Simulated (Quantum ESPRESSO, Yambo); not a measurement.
# Quasiparticle gap of TlBr (Pm-3m) in Yambo, part 2 of 3

Aim: the G0W0 gap of TlBr (Pm-3m) on PBE, step by step.

Quantum ESPRESSO 7.5 and Yambo 5.3.0; PBE and many-body steps on it, plane waves. Known limits of the many-body steps: not at the basis limit; exchange with frozen shells missing; no spin-orbit coupling; coarse k mesh.

So far. Step 2 (Ground state): The gap is direct, at (0.000, 0.000, -0.500). Step 3 (Bands along the symmetry lines): The gap is 1.863 eV, as in the run before at this level.

## 4. Empty states on the mesh, 4×4×4 mesh, 414 bands

Level of this step: DFT, PBE, plane waves, norm-conserving pseudopotentials (Quantum ESPRESSO).

The sums over transitions need many empty states on a uniform mesh; this step solves for them.

The input, pw.in:

```
&control
  calculation = 'nscf'
  prefix = 'x'
  outdir = 'o'
  pseudo_dir = 'pseudo'
/
&system
  ibrav = 0
  nat = 2
  ntyp = 2
  ecutwfc = 54.0
  nbnd = 414
  force_symmorphic = .true.
/
&electrons
  conv_thr = 1e-9
  electron_maxstep = 80
  diago_full_acc = .true.
  diago_thr_init = 5e-6
/
ATOMIC_SPECIES
  Tl 204.38 Tl.upf
  Br 79.904 Br.upf
CELL_PARAMETERS angstrom
  3.9800000000 0.0000000000 0.0000000000
  0.0000000000 3.9800000000 0.0000000000
  0.0000000000 0.0000000000 3.9800000000
ATOMIC_POSITIONS crystal
  Tl 0.0000000000 0.0000000000 0.0000000000
  Br 0.5000000000 0.5000000000 0.5000000000
K_POINTS automatic
  4 4 4 0 0 0
```

Run with:

```console
> OMP_NUM_THREADS=1 mpirun -n 4 pw.x -nk 4 -in pw.in > pw.out
```

Log:

```text
[banner, memory and clock lines left out]
Program PWSCF v.7.5 starts

     Atomic positions and unit cell read from directory:
     o/x.save/

     Message from routine setup:
     using ibrav=0 with symmetry is DISCOURAGED, use correct ibrav instead

     G-vector sticks info

     bravais-lattice index     =            0
     lattice parameter (alat)  =       7.5211  a.u.
     unit-cell volume          =     425.4473 (a.u.)^3
     number of atoms/cell      =            2
     number of atomic types    =            2
     number of electrons       =        20.00
     number of Kohn-Sham states=          414
     kinetic-energy cutoff     =      54.0000  Ry
     charge density cutoff     =     216.0000  Ry
     Exchange-correlation= PBE
                           (   1   4   3   4   0   0   0)

     celldm(1)=   7.521110  celldm(2)=   0.000000  celldm(3)=   0.000000
     celldm(4)=   0.000000  celldm(5)=   0.000000  celldm(6)=   0.000000

     crystal axes: (cart. coord. in units of alat)
               a(1) = (   1.000000   0.000000   0.000000 )
               a(2) = (   0.000000   1.000000   0.000000 )
               a(3) = (   0.000000   0.000000   1.000000 )

     reciprocal axes: (cart. coord. in units 2 pi/alat)
               b(1) = (  1.000000  0.000000  0.000000 )
               b(2) = (  0.000000  1.000000  0.000000 )
               b(3) = (  0.000000  0.000000  1.000000 )
     Pseudo is Norm-conserving + core correction, Zval = 13.0
     Generated using ONCVPSP code by D. R. Hamann
     Using radial grid of 2032 points,  6 beta functions with:
     Pseudo is Norm-conserving + core correction, Zval =  7.0
     Generated using ONCVPSP code by D. R. Hamann
     Using radial grid of 1098 points,  6 beta functions with:
     Tl               13.00   204.38000     Tl( 1.00)
     Br                7.00    79.90400     Br( 1.00)

     48 Sym. Ops., with inversion, found

   Cartesian axes

     site n.     atom                  positions (alat units)
         1        Tl     tau(   1) = (   0.0000000   0.0000000   0.0000000  )
         2        Br     tau(   2) = (   0.5000000   0.5000000   0.5000000  )

     number of k points=    10
                       cart. coord. in units 2pi/alat
        k(    1) = (   0.0000000   0.0000000   0.0000000), wk =   0.0312500
        k(    2) = (   0.0000000   0.0000000   0.2500000), wk =   0.1875000
        k(    3) = (   0.0000000   0.0000000  -0.5000000), wk =   0.0937500
[...]
k(    9) = (   0.2500000  -0.5000000  -0.5000000), wk =   0.1875000
        k(   10) = (  -0.5000000  -0.5000000  -0.5000000), wk =   0.0312500

     Dense  grid:    22887 G-vectors     FFT dimensions: (  36,  36,  36)

     The potential is recalculated from file :
     o/x.save/charge-density

     Starting wfcs are   13 randomized atomic wfcs +  401 random wfcs

     Band Structure Calculation

     End of band structure calculation

          k = 0.0000 0.0000 0.0000 (  2897 PWs)   bands (ev):

    -8.4065  -4.7714  -4.7714  -4.5946  -4.5946  -4.5946   0.6771   4.0290
     4.0290   4.0290  12.3471  12.3471  12.5534  12.5534  12.5534  16.4747
    18.7987  18.7987  18.7987  20.6839  20.6839  20.6839  21.2686  21.2686
[...]
[... 40 further rows ...]
[...]
191.0804 191.0804 192.3587 192.3587 192.5382 192.5382

          k = 0.0000 0.0000 0.2500 (  2838 PWs)   bands (ev):

[...]
[... 40 further rows ...]
[...]
192.9123 192.9233 193.3281 193.3281 194.6353 194.9843

          k = 0.0000 0.0000-0.5000 (  2874 PWs)   bands (ev):

[...]
57.7697  57.7697  58.2772  59.5565  64.6283  64.8592  65.0582  65.0582
     [... 40 further rows ...]
   190.3901 190.4604 190.9788 192.2717 192.6974 192.6974 193.1131 193.7604
   193.8112 193.8112 196.9290 196.9974 196.9974 197.3478

          k = 0.0000 0.2500 0.2500 (  2848 PWs)   bands (ev):

     [... further k-points ...]

     highest occupied, lowest unoccupied level (ev):     5.3267    7.1899

     XML data file, pseudopotentials, collected wavefunctions
```

Wall time 94 s (4 MPI ranks of Arm Neoverse N1, shared host); peak memory 0.67 GiB; 6.2 min of CPU time.

Numbers from this step:

```
gap                                                           : 1.863 eV
k of the valence top                                          : 0, 0, -0.5
k of the conduction bottom                                    : 0, 0, -0.5
least direct gap                                              : 1.863 eV
k points computed                                             : 10
lowest point of the top converged band, above the valence top : 187.2115 eV
```

On this mesh the gap is 1.863 eV.

## 5. Conversion and set-up

This step: Yambo 5.3.0; conversion and set-up on PBE, plane waves, norm-conserving pseudopotentials.

The states are converted to the many-body program's format and the q mesh is built.

Run with:

```console
> (cd o/x.save; p2y > p2y.log; mv SAVE ../..); yambo > setup.log
```

Log:

```text
 Yambo, version 5.3.0

 [02] CORE Variables Setup
 =========================

  [02.01] Unit cells
  ==================

  Cell kind             :  CUB
  Atoms in the cell     :  Tl  Br
  number of Tl atoms    :  1
  number of Br atoms    :  1

  List of atomic masses
  Mass of Tl    :  204.3800
  Mass of Br    :  79.90400

  List of atomic coordinates    : [cc]
  Tl1       :  0.000000  0.000000  0.000000  order 1
  Br1       :  3.760555  3.760555  3.760555  order 2

  Alat factors          :  7.521110  7.521110  7.521110 [a.u.]
  Direct lattice volume :  425.4473 [a.u.]
  Direct lattice vectors:  A[ 1 ]  A[ 2 ]  A[ 3 ]
   A[ 1 ]:  1.000000  0.000000  0.000000  [iru]
   7.521110  0.000000  0.000000  [cc]
   A[ 2 ]:  0.000000  1.000000  0.000000  [iru]
   0.000000  7.521110  0.000000  [cc]
   A[ 3 ]:  0.000000  0.000000  1.000000  [iru]
   0.000000  0.000000  7.521110  [cc]

  Recip. lattice volume :  0.583034 [a.u.]
  Recip. lattice vectors:  B[ 1 ]  B[ 2 ]  B[ 3 ]
   B[ 1 ]:  1.000000  0.000000  0.000000  [iku]
   0.835407  0.000000  0.000000  [cc]
   B[ 2 ]:  0.000000  1.000000  0.000000  [iku]
   0.000000  0.835407  0.000000  [cc]
   B[ 3 ]:  0.000000  0.000000  1.000000  [iku]
   0.000000  0.000000  0.835407  [cc]

  [02.02] Symmetries
  ==================

  Inversion symmetry    : yes
  Spatial inversion     : yes
  Inversion index       :  25
  K-space Time-reversal : no
  Magnetic symmetries   : no
  Group table correct   : yes
  Symmetries units      :  [cc]

   [S  1]:  1.000000  0.000000  0.000000  0.000000  1.000000  0.000000  0.000000  0.000000  1.000000
   [S  2]: -1.000000  0.000000  0.000000  0.000000 -1.000000  0.000000  0.000000  0.000000  1.000000
   [S  3]: -1.000000  0.000000  0.000000  0.000000  1.000000  0.000000  0.000000  0.000000 -1.000000
[...]
[... 36 further rows ...]
   [S 47]:  0.000000  1.000000  0.000000  0.000000  0.000000 -1.000000  1.000000  0.000000  0.000000
   [S 48]:  0.000000 -1.000000  0.000000  0.000000  0.000000  1.000000  1.000000  0.000000  0.000000

  [02.03] Reciprocal space
  ========================

  nG shells         :  261
  nG charge         :  22887
  nG WFs            :   3691
  nC WFs            :  2897
  G-vecs. in first 26 shells:  [ Number ]
     1    7   19   27   33   57   81   93  123
    147   171   179   203   251   257   305   341   365
    389   437   461   485   515   587   619   691
  ...
  Shell energy in first 26 shells:  [ mHa ]
    0.00000      348.952      697.904      1046.86      1395.81      1744.76      2093.71      2791.62      3140.57
    3489.52      3838.47      4187.43      4536.38      4885.33      5583.23      5932.19      6281.14      6630.09
    6979.04      7327.99      7676.95      8374.85      8723.80      9072.76      9421.71      10119.6
  ...

  [02.04] K-grid lattice
  ======================

  Compatible Grid is   : 3D
[...]
Grid dimensions      :   4   4   4
  K lattice UC volume  :  0.009110 [a.u.]

  IBZ K-points                                      :  10
  BZ  K-points                                      :   64

  K/Q-points units:
  rlu = crystal or reduced units; cc = cartesian coordinates; iku = interal k-units

  K [ 1]         [rlu]:  0.000000  0.000000  0.000000
         WF components:  2897
  K [ 2]         [rlu]:  0.000000  0.000000  0.250000
         WF components:  2838
  K [ 3]         [rlu]:  0.000000  0.000000 -0.500000
         WF components:  2874
[...]
K [ 8]         [rlu]:  0.250000  0.250000 -0.500000
[...]
K [ 9]         [rlu]:  0.250000 -0.500000 -0.500000
         WF components:  2856
  K [10]         [rlu]: -0.500000 -0.500000 -0.500000
         WF components:  2872

  [02.05] Energies & Occupations
  ==============================

  [X] === General ===
  [X] Electronic Temperature                        :  0.000000  0.000000 [eV K]
  [X] Bosonic    Temperature                        :  0.000000  0.000000 [eV K]
  [X] Finite Temperature mode                       : no
  [X] El. density                                   :  0.31723E+24 [cm-3]
  [X] Fermi Level                                   :  5.326677 [eV]

  [X] === Gaps and Widths ===
  [X] Conduction Band Min                           :  1.863174 [eV]
  [X] Valence Band Max                              :  0.000000 [eV]
  [X] Filled Bands                                  :  10
  [X] Empty Bands                                   :    11   414
  [X] Direct Gap                                    :  1.863174 [eV]
  [X] Direct Gap localized at k                     :  3
  [X] Indirect Gap                                  :  1.863174 [eV]
  [X] Indirect Gap between kpts                     :  3  3
  [X] Last valence band width                       :  1.915183 [eV]
  [X] 1st conduction band width                     :  5.157283 [eV]

  E @ K [ 1]:  [eV]
  -13.73319 -10.09813 -10.09813  -9.92127  -9.92127  -9.92127  -4.64955  -1.29766
[...]
occ @ K [ 1]
[...]
E @ K [ 2]:  [eV]
[...]
occ @ K [ 2]
[...]
E @ K [ 3]:  [eV]
[...]
occ @ K [ 3]
[...]
E @ K [ 8]:  [eV]
[...]
occ @ K [ 8]
[...]
E @ K [ 9]:  [eV]
[...]
occ @ K [ 9]
[...]
E @ K [10]:  [eV]
[...]
occ @ K [10]
[...]
2.000000  2.000000  0.000000  0.000000  0.000000  0.000000  0.000000  0.000000
   0.000000  0.000000  0.000000  0.000000  0.000000  0.000000  0.000000  0.000000

 [03] Transferred momenta grid and indexing
 ==========================================

 IBZ Q-points                                      :  10
 BZ  Q-points                                      :   64

 K/Q-points units:
 rlu = crystal or reduced units; cc = cartesian coordinates; iku = interal k-units

 Q [ 1]         [rlu]:  0.000000  0.000000  0.000000
 Q [ 2]         [rlu]:  0.000000  0.000000  0.250000
 Q [ 3]         [rlu]:  0.000000  0.000000 -0.500000
[...]
Q [ 8]         [rlu]:  0.250000  0.250000 -0.500000
 Q [ 9]         [rlu]:  0.250000 -0.500000 -0.500000
 Q [10]         [rlu]: -0.500000 -0.500000 -0.500000

  [03.01] X indexes
  =================

   [03.01.01] Sigma indexes
   ========================

 [06] Game Over & Game summary
```

(Continued in part 3 of 3.)

[Paths, hosts, dates, memory and timing lines, banners, echoed tables and standing remarks are left out of the program output.]

[Logs are printed without paths, hosts, clocks, repeated set-up lines and the standing remarks that a program may print on its own settings, such as how far it seeks lower states.]

[Runs of the session that timed out or met a known fault of the program may be left out.]

[Hosts, paths, dates, database ids (printed as entryN), source tags and the programs' standing remarks are cut or masked in the printed files.]
